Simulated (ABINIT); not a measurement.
# Beyond one shot: LiF (P6_3mc)

Aim: iterate the self-energy on LiF (P6_3mc) and follow the gap from cycle to cycle.

Calculated with ABINIT 10.8.3; LDA and many-body steps on it, plane waves.

## Step 1: The starting structure

It takes space group P6_3mc (No. 186, hexagonal). The conventional cell has a = 3.061 Å, b = 3.061 Å, c = 4.807 Å, α = 90.00°, β = 90.00°, γ = 120.00°. Nearest to Li lie 4 F at 1.85 to 1.86 Å. F has 4 Li at 1.85 to 1.86 Å nearest. Farther neighbours and most contacts between anions are not listed.

The cell and positions are those that the Materials Project relaxed with its own functionals (PBE, PBE+U or r2SCAN), kept fixed. This is not the form that LiF usually takes at ambient conditions.

## Step 2: Empty states on the mesh, 3×3×2 mesh, 39 bands

This step: ABINIT 10.8.3; DFT, LDA, plane waves, norm-conserving pseudopotentials.

The sums over transitions need many empty states on a uniform mesh; this step solves for them.

Input file run.abi:

```
acell 3*1.0 Angstrom
rprim 
  3.060939817494 -0.000000000024 0.000000000000
  -1.530469908727 2.650851641417 0.000000000000
  0.000000000000 0.000000000000 4.807324570000
ntypat 2
znucl 3 9
natom 4
typat 1 1 2 2
xred 
  0.333333333333 0.666666666667 0.381154260000
  0.666666666667 0.333333333333 0.881154260000
  0.333333333333 0.666666666667 0.993843740000
  0.666666666667 0.333333333333 0.493843740000
pp_dirpath "pseudos"
pseudos "Li.upf, F.upf"
ecut 36
ngkpt 3 3 2
nshiftk 1
shiftk 0 0 0
kptopt 1
chksymbreak 0
iscf -2
irdden 1
istwfk *1
nband 39
nbdbuf 4
tolwfr 1e-09
nstep 60
prtvol 0
indata_prefix "in"
outdata_prefix "out"
tmpdata_prefix "tmp"
```

Launch:

```
> OMP_NUM_THREADS=1 mpirun -n 4 abinit run.abi > log
```

Numbers of over 12 decimals in the logs are rounded to 6 here.

The log of the run:

```text
.Version 10.8.3 of ABINIT. v10.8.2 released Aug 2026.

 Symmetries : space group P6_3 m c (#186); Bravais hP (primitive hexag.)
[... echo of the input left out ...]
== DATASET  1 ==================================================================
-   mpi_nproc: 4, omp_nthreads: 1 (-1 if OMP is not activated)

--- !DatasetInfo
iteration_state: {dtset: 1, }
dimensions: {natom: 4, nkpt: 6, mband: 39, nsppol: 1, nspinor: 1, nspden: 1, mpw: 2730, }
cutoff_energies: {ecut:  36.0, pawecutdg:  -1.0, }
[...]
0.61217    0.63686    0.76606    0.79111    0.79111    0.89303    0.89303    0.92429
   1.04621    1.04621    1.05123    1.13156    1.14260    1.14260    1.21148    1.27372
   1.37949    1.37949    1.52025    1.52025    1.56202    1.64023    1.64188
 prteigrs : prtvol=0 or 1, do not print more k-points.

== END DATASET(S) ==============================================================
================================================================================

 -outvars: echo values of variables after computation  --------
            nband          39
             nkpt           6
          spgroup         186
 [... the other variables as echoed above ...]

 Calculation completed.
```

It took 4.3 s on 4 MPI ranks of Arm Neoverse V1, shared host; peak memory 0.25 GiB; 17 s of CPU time.

Numbers from this step:

| Property | Result |
| --- | --- |
| gap | 7.629 eV |
| k of the valence top | 0, 0, 0 |
| k of the conduction bottom | 0, 0, 0 |
| least direct gap | 7.629 eV |
| k points computed | 6 |
| lowest point of the top converged band, above the valence top | 38.75 eV |

On this mesh the gap is 7.629 eV.

The density comes from a self-consistent run that is not shown.

## Step 3: Screening, 3×3×2 mesh, 35 bands, screening to 106.1 eV

The RPA dielectric matrix is built and inverted for each q.

This step: RPA screening on LDA, plane waves, norm-conserving pseudopotentials.

Changes to run.abi since step 2:

```diff
@@ -22,10 +22,11 @@
 chksymbreak 0
-iscf -2
-irdden 1
 istwfk *1
-nband 39
-nbdbuf 4
-tolwfr 1e-09
-nstep 60
-prtvol 0
+occopt 1
+irdwfk 1
+optdriver 3
+nband 35
+ecuteps 3.9
+inclvkb 2
+awtr 1
+symchi 1
 indata_prefix "in"
```

The log of the run:

```text
.Version 10.8.3 of ABINIT. v10.8.2 released Aug 2026.

 Symmetries : space group P6_3 m c (#186); Bravais hP (primitive hexag.)
[... echo of the input left out ...]
== DATASET  1 ==================================================================
-   mpi_nproc: 4, omp_nthreads: 1 (-1 if OMP is not activated)

--- !DatasetInfo
iteration_state: {dtset: 1, }
dimensions: {natom: 4, nkpt: 6, mband: 35, nsppol: 1, nspinor: 1, nspden: 1, mpw: 2730, }
cutoff_energies: {ecut:  36.0, pawecutdg:  -1.0, }
electrons: {nelect:   2.00000000E+01, charge:   0.00000000E+00, occopt:   1.00000000E+00, tsmear:   1.00000000E-02, }

 SCREENING: Calculation of the susceptibility and dielectric matrices

 Based on a program developped by R.W. Godby, V. Olevano, G. Onida, and L. Reining.
 Incorporated in ABINIT by V. Olevano, G.-M. Rignanese, and M. Torrent.
.Using double precision arithmetic ; gwpc =  8

[... cell and pseudopotentials left out ...]
--------------------------------------------------------------------------------

 ==== K-mesh for the wavefunctions ====
 Number of points in the irreducible wedge :     6
[... list of points left out ...]
 Together with 12 symmetry operations and time-reversal symmetry
 yields    18 points in the full Brillouin Zone.

 ==== Q-mesh for the screening function ====
 Number of points in the irreducible wedge :     6
[... list of points left out ...]
 Together with 12 symmetry operations and time-reversal symmetry
 yields    18 points in the full Brillouin Zone.

 setmesh: FFT mesh size selected  =    18x   18x   36
          total number of points  =        11664

 vcoul_init : cutoff-mode = AUXILIARY_FUNCTION
 q-points for optical limit:   1
     1)      0.000010    0.000020    0.000030

- screening: taking advantage of time-reversal symmetry
- Maximum band index for partially occupied states nbvw = 10
- Remaining bands to be divided among processors   nbcw = 25
- Number of bands treated by each node ~6

 Number of electrons calculated from density =   20.0000; Expected =   20.0000
 average of density, n =  0.075978
 r_s =    1.4647
 omega_plasma =   26.5889 [eV]

 calculating chi0 at frequencies [eV] :
  1    0.000000E+00    0.000000E+00
  2    0.000000E+00    2.658891E+01

--------------------------------------------------------------------------------
  q-point number  1        q = ( 0.000000, 0.000000, 0.000000) [r.l.u.]
--------------------------------------------------------------------------------
[... chi0 elements left out ...]
 For q-point:  0.000010 0.000020 0.000030
  dielectric constant =   1.8510
  dielectric constant without local fields =   1.9297

  Average fulfillment of the sum rule on Im[epsilon] for q-point    1 :     32.92  [%]
[... wings left out ...]
  q-point number  2        q = ( 0.333333, 0.000000, 0.000000) [r.l.u.]
--------------------------------------------------------------------------------
[... chi0 elements left out ...]
  Average fulfillment of the sum rule on Im[epsilon] for q-point    2 :     40.86  [%]

 [... 4 further q-points ...]
```

Elapsed: 3.3 s, on 4 MPI ranks; peak memory 0.38 GiB.

Numbers from this step:

```
ε∞ with local fields, on this mesh, along the program's q direction : 1.851
the same without local fields                                       : 1.930
plasma frequency                                                    : 26.59 eV
plane waves in the screening matrix                                 : 99
```

Local fields lower ε∞ by 4 %. On a Γ-centred mesh this coarse the value itself is usually too large, while a short band sum pulls it down.

## Step 4: G0W0

The self-energy is evaluated for the states that the input lists, and the levels follow from it, in one-shot runs by the linearised quasiparticle equation.

This step: G0W0 on LDA, plane waves, norm-conserving pseudopotentials.

Changes to run.abi since step 3:

```diff
@@ -25,8 +25,15 @@
 irdwfk 1
-optdriver 3
+optdriver 4
 nband 35
+gwcalctyp 0
+ecutsigx 36
+symsigma 1
+nkptgw 1
+kptgw 
+  0.0000000000 0.0000000000 0.0000000000
+bdgw 
+  8 12
 ecuteps 3.9
-inclvkb 2
-awtr 1
-symchi 1
+irdscr 1
+ppmodel 1
 indata_prefix "in"
```

The log of the run:

```text
.Version 10.8.3 of ABINIT. v10.8.2 released Aug 2026.

 Symmetries : space group P6_3 m c (#186); Bravais hP (primitive hexag.)
[... echo of the input left out ...]
== DATASET  1 ==================================================================
-   mpi_nproc: 4, omp_nthreads: 1 (-1 if OMP is not activated)

--- !DatasetInfo
iteration_state: {dtset: 1, }
dimensions: {natom: 4, nkpt: 6, mband: 35, nsppol: 1, nspinor: 1, nspden: 1, mpw: 2730, }
cutoff_energies: {ecut:  36.0, pawecutdg:  -1.0, }
electrons: {nelect:   2.00000000E+01, charge:   0.00000000E+00, occopt:   1.00000000E+00, tsmear:   1.00000000E-02, }

 SIGMA: Calculation of the GW corrections

 Based on a program developped by R.W. Godby, V. Olevano, G. Onida, and L. Reining.
 Incorporated in ABINIT by V. Olevano, G.-M. Rignanese, and M. Torrent.
.Using double precision arithmetic ; gwpc =  8

[... cell and pseudopotentials left out ...]
--------------------------------------------------------------------------------

 ==== K-mesh for the wavefunctions ====
 Number of points in the irreducible wedge :     6
[... list of points left out ...]
 Together with 12 symmetry operations and time-reversal symmetry
 yields    18 points in the full Brillouin Zone.

 ==== Q-mesh for screening function ====
 Number of points in the irreducible wedge :     6
[... list of points left out ...]
 Together with 12 symmetry operations and time-reversal symmetry
 yields    18 points in the full Brillouin Zone.

 vcoul_init : cutoff-mode = AUXILIARY_FUNCTION
 q-points for optical limit:   1
     1)      0.000010    0.000020    0.000030
 setmesh: FFT mesh size selected  =    27x   27x   50
          total number of points  =        36450

 Number of electrons calculated from density =   20.0000; Expected =   20.0000
 average of density, n =  0.075978
 r_s =    1.4647
 omega_plasma =   26.5889 [eV]

 === KS Band Gaps ===
  >>>> For spin  1
   Minimum direct gap =   7.6288 [eV], located at k-point      :   0.0000  0.0000  0.0000
   Fundamental gap    =   7.6288 [eV], Top of valence bands at :   0.0000  0.0000  0.0000
                                       Bottom of conduction at :   0.0000  0.0000  0.0000
 SIGMA fundamental parameters:
 PLASMON POLE MODEL  1
 number of plane-waves for SigmaX                 2719
 number of plane-waves for SigmaC and W             99
 number of plane-waves for wavefunctions          2719
 number of bands                                    35
 number of independent spin polarizations            1
 number of spinorial components                      1
 number of k-points in IBZ                           6
 number of q-points in IBZ                           6
 number of symmetry operations                      12
 number of k-points in BZ                           18
 number of q-points in BZ                           18
 number of frequencies for dSigma/dE                 9
 frequency step for dSigma/dE [eV]                0.25
 number of omega for Sigma on real axis              0
 max omega for Sigma on real axis  [eV]           0.00
 zcut for avoiding poles [eV]                     0.10

 EPSILON^-1 parameters (SCR file):
 dimension of the eps^-1 matrix on file             99
 dimension of the eps^-1 matrix used                99
 number of plane-waves for wavefunctions          2719
 number of bands                                    35
 number of q-points in IBZ                           6
 number of frequencies                               2
 number of real frequencies                          1
 number of imag frequencies                          1

 matrix elements of self-energy operator (all in [eV])

 Perturbative Calculation

--- !SelfEnergy_ee
iteration_state: {dtset: 1, }
kpoint     : [   0.000,    0.000,    0.000, ]
spin       : 1
KS_gap     :    7.629
QP_gap     :   12.258
Delta_QP_KS:    4.629
data: !SigmaeeData |
     Band     E0 <VxcDFT>   SigX SigC(E0)      Z dSigC/dE  Sig(E)    E-E0       E
        8  -2.904 -22.386 -30.091   4.748   0.827  -0.209 -24.832  -2.447  -5.350
        9  -2.904 -22.386 -30.091   4.748   0.827  -0.209 -24.832  -2.447  -5.350
       10  -2.751 -22.530 -30.170   4.764   0.827  -0.209 -24.910  -2.380  -5.131
       11   4.878  -9.847  -4.920  -2.430   0.901  -0.110  -7.598   2.249   7.127
       12   9.090 -12.247  -6.707  -2.280   0.885  -0.129  -9.360   2.887  11.977

== END DATASET(S) ==============================================================
================================================================================

 -outvars: echo values of variables after computation  --------
           etotal      0.0000000000E+00
            nband          35
             nkpt           6
          spgroup         186
 [... the other variables as echoed above ...]

 Calculation completed.
```

Run time: 2.2 s. Hardware: 4 MPI ranks; peak memory 0.09 GiB; 8.5 s of CPU time.

This step gave:

```
G0W0 gap on the points computed              : 12.26 eV
starting gap on the mesh                     : 7.629 eV
k of the valence top                         : 0, 0, 0
k of the conduction bottom                   : 0, 0, 0
Z at the valence top                         : 0.827
Z at the conduction bottom                   : 0.901
least direct G0W0 gap on the computed points : 12.26 eV
```

The gap on the mesh goes from 7.63 eV to 12.26 eV, a correction of +4.63 eV.

## Step 5: evGW0, cycle 1

This step: evGW0 on LDA, plane waves, norm-conserving pseudopotentials.

Changes to run.abi since step 4:

```diff
@@ -27,10 +27,20 @@
 nband 35
-gwcalctyp 0
+gwcalctyp 10
 ecutsigx 36
 symsigma 1
-nkptgw 1
+nkptgw 6
 kptgw 
   0.0000000000 0.0000000000 0.0000000000
+  0.3333333333 0.0000000000 0.0000000000
+  0.3333333333 0.3333333333 0.0000000000
+  0.0000000000 0.0000000000 0.5000000000
+  0.3333333333 0.0000000000 0.5000000000
+  0.3333333333 0.3333333333 0.5000000000
 bdgw 
-  8 12
+  1 24
+  1 24
+  1 24
+  1 24
+  1 24
+  1 24
 ecuteps 3.9
```

The log of the run:

```text
.Version 10.8.3 of ABINIT. v10.8.2 released Aug 2026.

 Symmetries : space group P6_3 m c (#186); Bravais hP (primitive hexag.)
[... echo of the input left out ...]
== DATASET  1 ==================================================================
-   mpi_nproc: 4, omp_nthreads: 1 (-1 if OMP is not activated)

--- !DatasetInfo
iteration_state: {dtset: 1, }
dimensions: {natom: 4, nkpt: 6, mband: 35, nsppol: 1, nspinor: 1, nspden: 1, mpw: 2730, }
cutoff_energies: {ecut:  36.0, pawecutdg:  -1.0, }
electrons: {nelect:   2.00000000E+01, charge:   0.00000000E+00, occopt:   1.00000000E+00, tsmear:   1.00000000E-02, }

 SIGMA: Calculation of the GW corrections

 Based on a program developped by R.W. Godby, V. Olevano, G. Onida, and L. Reining.
 Incorporated in ABINIT by V. Olevano, G.-M. Rignanese, and M. Torrent.
.Using double precision arithmetic ; gwpc =  8

[... cell and pseudopotentials left out ...]
--------------------------------------------------------------------------------

 ==== K-mesh for the wavefunctions ====
 Number of points in the irreducible wedge :     6
[... list of points left out ...]
 Together with 12 symmetry operations and time-reversal symmetry
 yields    18 points in the full Brillouin Zone.

 ==== Q-mesh for screening function ====
 Number of points in the irreducible wedge :     6
[... list of points left out ...]
 Together with 12 symmetry operations and time-reversal symmetry
 yields    18 points in the full Brillouin Zone.

 vcoul_init : cutoff-mode = AUXILIARY_FUNCTION
 q-points for optical limit:   1
     1)      0.000010    0.000020    0.000030
 setmesh: FFT mesh size selected  =    27x   27x   50
          total number of points  =        36450

 Number of electrons calculated from density =   20.0000; Expected =   20.0000
[...]
data: !SigmaeeData |
     Band     E_DFT   <VxcDFT>   E(N-1)  <Hhartree>   SigX  SigC[E(N-1)]    Z     dSigC/dE  Sig[E(N)]  DeltaE  E(N)_pert E(N)_diago
[...]
--- !SelfEnergy_ee
iteration_state: {dtset: 1, }
kpoint     : [   0.333,    0.333,    0.500, ]
spin       : 1
KS_gap     :   12.646
QP_gap     :   17.786
Delta_QP_KS:    5.139
data: !SigmaeeData |
     Band     E_DFT   <VxcDFT>   E(N-1)  <Hhartree>   SigX  SigC[E(N-1)]    Z     dSigC/dE  Sig[E(N)]  DeltaE  E(N)_pert E(N)_diago
[...]
23    26.090   -10.495    26.090    36.585    -3.242    -3.051     0.853    -0.172    -6.910     3.585    29.675    30.293
       24    26.090   -10.495    26.090    36.585    -3.242    -3.051     0.853    -0.172    -6.910     3.585    29.675    30.293

 New Fermi energy :        3.210985E-02 Ha ,    8.737534E-01 eV
 New Exchange energy :    -1.195579E+01 Ha ,   -3.253337E+02 eV

 === QP Band Gaps ===
  >>>> For spin  1
   Minimum direct gap =  13.0030 [eV], located at k-point      :   0.0000  0.0000  0.0000
   Fundamental gap    =  13.0030 [eV], Top of valence bands at :   0.0000  0.0000  0.0000
                                       Bottom of conduction at :   0.0000  0.0000  0.0000

 writing QP data on file : out_QPS

 Convergence of QP corrections
 >>>>> For spin  1 <<<<<
.  kptgw no:  1; Maximum DeltaE = (  -9.845   0.071) for band index:  1
.  kptgw no:  2; Maximum DeltaE = (  -9.730   0.045) for band index:  2
.  kptgw no:  3; Maximum DeltaE = (  -9.606   0.031) for band index:  1
.  kptgw no:  4; Maximum DeltaE = (  -9.775   0.072) for band index:  1
.  kptgw no:  5; Maximum DeltaE = (  -9.687   0.045) for band index:  1
.  kptgw no:  6; Maximum DeltaE = (  -9.537   0.043) for band index:  1

== END DATASET(S) ==============================================================
================================================================================

 -outvars: echo values of variables after computation  --------
           etotal      0.0000000000E+00
            nband          35
             nkpt           6
          spgroup         186
 [... the other variables as echoed above ...]

 Calculation completed.
```

Wall time 11 s (4 MPI ranks); peak memory 0.73 GiB; 45 s of CPU time.

This step gave:

```
quasiparticle gap on the mesh                         : 13.00 eV
gap of the density functional on the mesh             : 7.629 eV
k of the valence top                                  : 0, 0, 0
k of the conduction bottom                            : 0, 0, 0
Z at the valence top                                  : 0.827
Z at the conduction bottom                            : 0.901
least direct quasiparticle gap on the computed points : 13.00 eV
```

Against G0W0 in ABINIT (3×3×2 mesh, 35 bands, screening to 106.1 eV, Godby-Needs plasmon pole), the gap moves by +0.745 eV. This first cycle still uses the starting levels; it takes the full correction, at all points of the mesh, and its linearised value is 12.258 eV.

## Step 6: evGW0, cycle 2

The corrected levels of the last cycle go back in.

Changes to run.abi since step 5:

```diff
@@ -48,2 +48,3 @@
 ppmodel 1
+irdqps 1
 indata_prefix "in"
```

The log of the run:

```text
.Version 10.8.3 of ABINIT. v10.8.2 released Aug 2026.

 Symmetries : space group P6_3 m c (#186); Bravais hP (primitive hexag.)
[... echo of the input left out ...]
== DATASET  1 ==================================================================
-   mpi_nproc: 4, omp_nthreads: 1 (-1 if OMP is not activated)

--- !DatasetInfo
iteration_state: {dtset: 1, }
dimensions: {natom: 4, nkpt: 6, mband: 35, nsppol: 1, nspinor: 1, nspden: 1, mpw: 2730, }
cutoff_energies: {ecut:  36.0, pawecutdg:  -1.0, }
[...]
.  kptgw no:  4; Maximum DeltaE = (   0.668  -0.088) for band index:  3
.  kptgw no:  5; Maximum DeltaE = (   0.614  -0.119) for band index:  3
.  kptgw no:  6; Maximum DeltaE = (   0.721  -0.141) for band index:  3

== END DATASET(S) ==============================================================
================================================================================

 -outvars: echo values of variables after computation  --------
           etotal      0.0000000000E+00
            nband          35
             nkpt           6
          spgroup         186
 [... the other variables as echoed above ...]

 Calculation completed.
```

The job ended after 11 s (4 MPI ranks; peak memory 0.74 GiB; 45 s of CPU time).

This step gave:

| Property | Result |
| --- | --- |
| quasiparticle gap on the mesh | 12.94 eV |
| gap of the density functional on the mesh | 7.629 eV |
| k of the valence top | 0, 0, 0 |
| k of the conduction bottom | 0, 0, 0 |
| least direct quasiparticle gap on the computed points | 12.94 eV |

Against the cycle before, the gap moves by −0.063 eV.

(Continued in part 2 of 3.)

[Paths, hosts, dates, memory and timing lines, banners, echoed tables and standing remarks are left out of the program output.]

[Logs are printed without paths, hosts, clocks, repeated set-up lines and the standing remarks that a program may print on its own settings, such as how far it seeks lower states.]

[Runs of the session that timed out or met a known fault of the program may be left out.]

[Hosts, paths, dates, database ids (printed as entryN), source tags and the programs' standing remarks are cut or masked in the printed files.]

[G0W0 gaps are taken among the corrected bands and points alone; a level outside them can change the order at an edge.]

[Where the unnamed code stands beside ABINIT at settings called matched, ABINIT's density can come from a denser mesh and the files from another edition; pairs whose starting gaps differed by over 0.03 eV were left out, so agreement reads better than it is.]
